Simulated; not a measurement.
# Cl_F in ZnF2 (P4_2/mnm): charge-transition levels and formation energies

Wanted: the transition levels of a substitutional impurity in ZnF2 (P4_2/mnm), from a cell of 72 host atoms with 1 F taken out and 1 Cl put in.

Calculated with an electronic-structure code; place-levels on PBEsol runs: charge-transition levels and formation energies with image-charge correction and potential alignment at the atomic sites.

Most raw output is cut from this account.

**1. The starting structure**

The cell holds 72 atoms: 24 Zn, 47 F and 1 Cl. Cell: a = 9.434 Å, b = 9.434 Å, c = 9.386 Å, α = 90.0°, β = 90.0°, γ = 90.0°. It derives from ZnF2 (space group P4_2/mnm). Nearest the centre at fractional (0.402, 0.598, 0.500): Cl28 at 0.00 Å, Zn25 at 2.03 Å, Zn68 at 2.04 Å, Zn62 at 2.04 Å, F48 at 2.62 Å, F15 at 2.88 Å, F29 at 2.88 Å, F35 at 2.88 Å.

Known beforehand: the electronic dielectric constant, (2.57, 2.57, 2.68), and the static one, (8.79, 8.79, 6.75), from a response run on this crystal (DFPT, PBEsol) at that run's own cell.

The cell's shortest repeat is 9.4 Å.

**2. Charge states**

A transition level is the Fermi level at which two charge states cost the same, so each charge needs its own total energy, at its own relaxed structure.

Each atom starts 0.05 Å or so off its site in a random direction: a symmetric start keeps its symmetry, and would miss off-centre moves and Jahn–Teller distortions. Forces are taken at one point at (¼, ¼, ¼). The cell holds 1 electron more than the neutral one, with a uniform background that keeps it neutral on the whole. The electron count is odd, so at least one spin is unpaired; this run locks the moment at 1 μB.

The sampling was tested on the host first: at the k-points planned (1x1x1 shifted 0.25 0.25 0.25) its energy lies 0.000 eV an atom from the dense-mesh value, under the bound of 0.02 eV set for this test; that bounds the host's error, not the defect's.

One state's input; the others differ in charge, spin, start and seed, and in occupations where the table says so.

qm1_M1.relax/input.yaml

```yaml
crystal:
  lattice:
    - [9.43438626, 0.0, 0.0]
    - [0.0, 9.43438626, 0.0]
    - [0.0, 0.0, 9.38579051]
  atoms:
    - { symbol: Zn, position: [0.25, 0.25, 0.16666667] }
    - { symbol: Zn, position: [0.0, 0.0, 0.0] }
[... 4 atom lines left out ...]
    - { symbol: Zn, position: [0.25, 0.25, 0.5] }
[... 1 atom line left out ...]
    - { symbol: F, position: [0.34808194, 0.34808194, 0.33333333] }
[... 2 atom lines left out ...]
    - { symbol: F, position: [0.09808194, 0.40191806, 0.5] }
[... 2 atom lines left out ...]
    - { symbol: F, position: [0.34808194, 0.34808194, 0.66666667] }
[... 3 atom lines left out ...]
    - { symbol: Zn, position: [0.25, 0.75, 0.16666667] }
[... 2 atom lines left out ...]
    - { symbol: F, position: [0.40191806, 0.59808194, 0.16666667] }
[... 2 atom lines left out ...]
    - { symbol: Zn, position: [0.25, 0.75, 0.5] }
[... 1 atom line left out ...]
    - { symbol: F, position: [0.34808194, 0.84808194, 0.33333333] }
    - { symbol: Cl, position: [0.40191806, 0.59808194, 0.5] }
    - { symbol: F, position: [0.15191806, 0.65191806, 0.33333333] }
[... 3 atom lines left out ...]
    - { symbol: F, position: [0.34808194, 0.84808194, 0.66666667] }
    - { symbol: F, position: [0.40191806, 0.59808194, 0.83333333] }
    - { symbol: F, position: [0.15191806, 0.65191806, 0.66666667] }
[... 12 atom lines left out ...]
    - { symbol: F, position: [0.59808194, 0.40191806, 0.5] }
[... 12 atom lines left out ...]
    - { symbol: Zn, position: [0.75, 0.75, 0.5] }
    - { symbol: Zn, position: [0.5, 0.5, 0.33333333] }
[... 2 atom lines left out ...]
    - { symbol: F, position: [0.65191806, 0.65191806, 0.33333333] }
    - { symbol: F, position: [0.59808194, 0.90191806, 0.5] }
[... 1 atom line left out ...]
    - { symbol: Zn, position: [0.5, 0.5, 0.66666667] }
[... 2 atom lines left out ...]
    - { symbol: F, position: [0.65191806, 0.65191806, 0.66666667] }
    - { symbol: F, position: [0.59808194, 0.90191806, 0.83333333] }
  host:
    repeats: [2, 2, 3]
    atoms:
      - { symbol: Zn, position: [0.5, 0.5, 0.5] }
      - { symbol: Zn, position: [0.0, 0.0, 0.0] }
      - { symbol: F, position: [0.69616388, 0.69616388, 0.0] }
      - { symbol: F, position: [0.80383612, 0.19616388, 0.5] }
      - { symbol: F, position: [0.30383612, 0.30383612, 0.0] }
      - { symbol: F, position: [0.19616388, 0.80383612, 0.5] }
total_charge: -1
basis:
  ecutwfc: 420
  xc_grid: 2
hamiltonian:
  xc: pbesol
kpoints:
  mp_grid: { grid: [1, 1, 1], shift: [0.25, 0.25, 0.25] }
magnetization:
  spin_polarized: true
  initial_magnetization: 1
  spin_locking: { lock_magnetization: hard }
scf:
  occupations: { method: fixed }
  max_iter: 100
output:
  forces: true
  charged_corrections:
    epsilon: [2.57, 2.57, 2.68]
    static_epsilon: [8.79, 8.79, 6.75]
    defect_position: [0.401918, 0.598082, 0.5]
relax:
  f_tol: 0.02
  max_steps: 80
  random_displacement: { amplitude: 0.05, seed: 8548 }
checkpoint:
  write: "../qm1_M1.relax.run"
  compress: false
  write_wavefunctions: true
  write_every: 100000
```

On the command line:

```console
dft run input.yaml --threads 4 --pin off --max-ram 7536MiB --backend cpu --events-out ev --progress --plain --runs-dir out
```

The relaxed structure is kept and the sampling changed to a 2×2×2 shifted mesh.

The run of this state that the levels use, under PBEsol:

qm1_M1.point/input.yaml

```yaml
crystal:
  checkpoint: "../qm1_M1.relax.run"
  host: checkpoint
total_charge: -1
basis:
  ecutwfc: 420
  xc_grid: 2
hamiltonian:
  xc: pbesol
kpoints:
  mp_grid: { grid: [2, 2, 2], shift: [0.5, 0.5, 0.5] }
magnetization:
  spin_polarized: true
  initial_magnetization: 1
  spin_locking: { lock_magnetization: hard }
scf:
  occupations: { method: fermi_dirac, width: 0.01 }
  max_iter: 100
output:
  forces: true
  eigenvalues: true
  charged_corrections:
    epsilon: [2.57, 2.57, 2.68]
    static_epsilon: [8.79, 8.79, 6.75]
    defect_position: [0.401918, 0.598082, 0.5]
  eigenstates: { localisation: true }
  populations: true
  efg: {}
  band_densities: [{ bands: [v1, v1] }, { bands: [c1, c1] }]
  write_density: true
  write_potential: true
  volumetric_format: npy
checkpoint:
  read: "../qm1_M1.relax.run"
  write: "../qm1_M1.point.run"
  compress: false
  write_wavefunctions: false
  write_every: 100000
```

Relaxations under PBEsol at one point at (¼, ¼, ¼); times on 4 threads of Arm Neoverse V1, shared host:

```
charge  moment (μB)  occupations    outcome  steps  largest displacement against the far atoms (Å)     time
    −1            1        fixed  converged      5                                            0.27  3.2 min
     0            0        fixed  converged      5                                            0.27    100 s
    +1            1        fixed  converged      6                                            0.27  6.5 min
```

Single points under PBEsol at a 2×2×2 shifted mesh; times on 4 threads of Arm Neoverse V1, shared host:

```
charge  moment (μB)  occupations    outcome     time
    −1            1  fermi-dirac  converged    5 min
     0            0  fermi-dirac  converged  2.5 min
    +1            1  fermi-dirac  converged    6 min
```

Distances (Å) from Cl28 to the nearest atoms after relaxation with PBEsol:

| charge | moment (μB) | 1. | 2. | 3. | 4. | 5. | 6. |
| --- | --- | --- | --- | --- | --- | --- | --- |
| −1 | 1 | Zn 2.23 | Zn 2.27 | Zn 2.27 | F 2.79 | F 2.96 | F 2.96 |
| 0 | 0 | Zn 2.23 | Zn 2.26 | Zn 2.26 | F 2.78 | F 2.96 | F 2.96 |
| +1 | 1 | Zn 2.24 | Zn 2.27 | Zn 2.27 | F 2.75 | F 2.92 | F 2.92 |

**3. place-levels, PBEsol**

A charged cell interacts with its images and the background, and its potential has another zero than the host's. place-levels removes the first by a point-charge model, screened by the static dielectric constant since the ions have relaxed around the charge, and the second by comparing potentials at atoms far from the defect.

The host is a run of the defect-free crystal in the same cutoffs, grids and k-points, so that basis and sampling errors cancel in part in the differences. Its band edges come from a run of the primitive cell that searches the zone for them. The host is run in a cell of 18 atoms on a matching mesh. Chemical potentials are energies per atom of F (F2 molecule) and Cl (Cl2 molecule), run with the same functional and cutoff.

levels.point.yaml

```yaml
host:
  run: host.point.run
  levels_from: { run: edges.point.run }
states: [qm1_M1.point.run, q0.point.run, qp1_M1.point.run]
geometry_from:
  qm1_M1.point.run: qm1_M1.relax.run
  q0.point.run: q0.relax.run
  qp1_M1.point.run: qp1_M1.relax.run
  host.point.run: host.relax.run
chemical_potentials:
  F:
    energy: -797.642924
    dataset: <sha256 of the dataset>
  Cl:
    energy: -1060.711994
    dataset: "<sha256 of the dataset>"
epsilon: [2.57, 2.57, 2.68]
static_epsilon: [8.79, 8.79, 6.75]
vertical:
  - { from: qm1_M1.point.run, to: qm1_M1.point_neutral.run }
  - { from: qp1_M1.point.run, to: qp1_M1.point_neutral.run }
```

On the command line:

```console
dft place-levels levels.point.yaml -- --threads 4 --pin off --max-ram 7536MiB
```

Wall time 0.4 s (4 threads of Arm Neoverse V1, shared host).

Under PBEsol the gap is 3.45 eV, (+1/0) 0.00 (with band filling), (0/−1) 3.48 (outside the gap) (with band filling) eV.

Levels between the charges placed, in eV above the valence top:

|  | gap (eV) | (+1/0) | (0/−1) |
| --- | --- | --- | --- |
| PBEsol | 3.45 | 0.00 | 3.48 |

Corrections by state:

```
charge  moment (μB)  image terms and alignment (eV)  band filling (eV)                               ε used  over the lowest of its charge, as the program ranks them, band filling apart (eV)
    +1          1.0                           0.315             -0.073  principal values (6.75, 8.79, 8.79)                                                                              0.000
     0          0.0                           0.000                  -                                    -                                                                              0.000
    −1          1.0                          -0.003             -0.864  principal values (6.75, 8.79, 8.79)                                                                              0.000
```

The charged structures listed were also run neutral, and place-levels reads from each pair, by the potential or the spins, how wide the charge is by which they differ; that can be the carrier of either run.

| charge | rms radius (Å) | spread where it is widest against the cell (Å) | wide from (Å) | reading |
| --- | --- | --- | --- | --- |
| +1 | 4.4 | 2.63 | 1.63 | wide |
| −1 | 7.2 | 4.53 | 1.63 | wide |

The neutral runs of these pairs need not share the spin of the lowest neutral state, and very wide values only mean spread over the cell.

From the program's caveats on the states, each cut to its opening words:

- charge +1 (1 μB): it parts from the run at its places by a charge that spreads by about 2.6 Å along one vector (1.6 Å or more is wide), by its potential at epsilon [2.57, 2.57, [...]
- charge +1 (1 μB): a band-filling correction moves a carrier to the host's band edge, which changes its energy by -0.073 eV
- charge +1 (1 μB): its alignment with the host at atomic sites is doubtful: the mean over the far sites moves by +0.0657 eV from their farther parts to their nearer, more than [...]
- charge +1 (1 μB): its displacements don't fall off away from the defect: farther atoms stand 0.047 Å off the host's places
- charge 0: its displacements don't fall off away from the defect: farther atoms stand 0.042 Å off the host's places
- charge −1 (1 μB): it parts from the run at its places by a charge that spreads by about 4.5 Å along one vector (1.6 Å or more is wide), by its potential at epsilon [2.57, 2.57, [...]
- charge −1 (1 μB): a band-filling correction moves a carrier to the host's band edge, which changes its energy by -0.864 eV
- charge −1 (1 μB): its displacements don't fall off away from the defect: farther atoms stand 0.044 Å off the host's places

Formation energies (eV), elemental references (Δμ(F) = 0.00 eV, Δμ(Cl) = 0.00 eV):

```csv
charge,Fermi level at the valence top,at the conduction bottom
+1,2.39,5.85
0,2.39,2.39
−1,5.87,2.42
```

**4. Effect of the sampling**

The relaxations' own energies give the levels at their sampling, for comparison.

levels.relax_mesh.yaml

```yaml
host:
  run: host.relax.run
  levels_from: { run: edges.relax.run }
states: [qm1_M1.relax.run, q0.relax.run, qp1_M1.relax.run]
chemical_potentials:
  F:
    energy: -797.642924
    dataset: <sha256 of the dataset>
  Cl:
    energy: -1060.711994
    dataset: "<sha256 of the dataset>"
```

On the command line:

```console
dft place-levels levels.relax_mesh.yaml -- --threads 4 --pin off --max-ram 7536MiB
```

Wall time 0.15 s (4 threads).

Levels between neighbouring charges, in eV above the valence top:

```csv
,gap (eV),(+1/0),(0/−1)
"one point at (¼, ¼, ¼)",3.45,0.00,3.48
a 2×2×2 shifted mesh,3.45,0.00,3.48
```

Going from one point at (¼, ¼, ¼) to a 2×2×2 shifted mesh moves formation energies against the elements by up to 0.00 eV; band-filling terms, which differ between samplings, are in these energies.

**5. Levels against the band edges, r2SCAN**

r2SCAN on the same structure is run to see how far the result rests on the functional, though not on the errors that semilocal functionals share; the sampling changes too, to one point at (¼, ¼, ¼), so differences hold both changes.

qm1_M1.r2scan/input.yaml, as its differences from qm1_M1.point/input.yaml of step 2:

```diff
@@ -5,8 +5,8 @@
 basis:
-  ecutwfc: 420
+  ecutwfc: 500
   xc_grid: 2
 hamiltonian:
-  xc: pbesol
+  xc: r2scan
 kpoints:
-  mp_grid: { grid: [2, 2, 2], shift: [0.5, 0.5, 0.5] }
+  mp_grid: { grid: [1, 1, 1], shift: [0.25, 0.25, 0.25] }
 magnetization:
@@ -33,4 +33,3 @@
 checkpoint:
-  read: "../qm1_M1.relax.run"
-  write: "../qm1_M1.point.run"
+  write: "../qm1_M1.r2scan.run"
   compress: false
```

It took 2.7 min on 4 threads; peak memory 4.2 GiB; 11 min of CPU time.

levels.r2scan.yaml

```yaml
host:
  run: host.r2scan.run
states: [qm1_M1.r2scan.run, q0.r2scan.run, qp1_M1.r2scan.run]
geometry_from:
  qm1_M1.r2scan.run: qm1_M1.relax.run
  q0.r2scan.run: q0.relax.run
  qp1_M1.r2scan.run: qp1_M1.relax.run
  host.r2scan.run: host.relax.run
chemical_potentials:
  F:
    energy: -806.855705
    dataset: <sha256 of the dataset>
  Cl:
    energy: -1083.517615
    dataset: "<sha256 of the dataset>"
```

On the command line:

```console
dft place-levels levels.r2scan.yaml -- --threads 4 --pin off --max-ram 7536MiB
```

Wall time 0.23 s (4 threads).

Under r2SCAN the gap is 4.29 eV, (+1/0) 0.00 (with band filling), (0/−1) 4.31 (outside the gap) (with band filling) eV.

**6. Side by side**

Levels between neighbouring charges, in eV above each run's own valence top:

```csv
,gap (eV),(+1/0),(0/−1),CPU time a state at this stage (restarts are quicker than cold starts)
"PBEsol, 2×2×2 shifted mesh",3.45,0.00,3.48,17 min
"r2SCAN on PBEsol structures, (¼, ¼, ¼)",4.29,0.00,4.31,8.7 min
```

**7. Summary of results**

* gap of the host: 3.45 eV (PBEsol)
* level (plus 1/0): 0.00 eV above the valence top (-0.07 eV above the valence top without the band-filling term)
* level (0/minus 1): 3.48 eV above the valence top, past the conduction bottom (4.34 eV above the valence top without the band-filling term)
* lowest of the charges placed, just above the valence top (0.02 eV): 0
* lowest of the charges placed, just below the conduction bottom (0.02 eV): 0
* lowest formation energy at mid-gap of the charges run, elemental references: 2.39 eV

**Reading.** Of the charges placed (−1, 0 and +1), 0 is the lowest from 0.02 eV above the valence top to 0.02 eV below the conduction bottom, a gap of 3.45 eV. States placed: +1 at 1 μB; 0 at 0 μB; −1 at 1 μB. Other spin states or structures, where not listed, weren't placed. The program finds carriers beyond a band edge of the host and adds a band-filling term at charge −1 (-0.86 eV) and +1 (-0.07 eV); steps to such a charge show no bound level, and a defect level inside a band would be read the same way. Cl is taken at its element; compounds, which aren't counted here, bound the chemical potentials and would shift these formation energies. Going from one point at (¼, ¼, ¼) to a 2×2×2 shifted mesh moves formation energies against the elements by up to 0.00 eV; band-filling terms, which differ between samplings, are in these energies. The program doubts the alignment of potentials for at least one state, a sign that the cell is small. Keep in mind: PBEsol makes the gap too small and tends to spread out bound carriers; where a gas molecule sets a chemical potential or the host's formation energy, its binding is uncorrected.

[Logs are printed without paths, hosts, clocks, repeated set-up lines and the standing remarks that a program may print on its own settings, such as how far it seeks lower states.]

[Hosts, paths, dates, database ids (printed as entryN), source tags and the programs' standing remarks are cut or masked in the printed files.]

[Where a table of states has a column of steps, it counts the stored structures, which are thinned; the runs took as many ionic steps or more.]

[A defect's name tells the site on which it was built; relaxed atoms can leave that site.]

[For some hosts the program warned that the k-mesh of the response run may be too coarse for force constants and the static dielectric constant; such warnings are not shown here.]
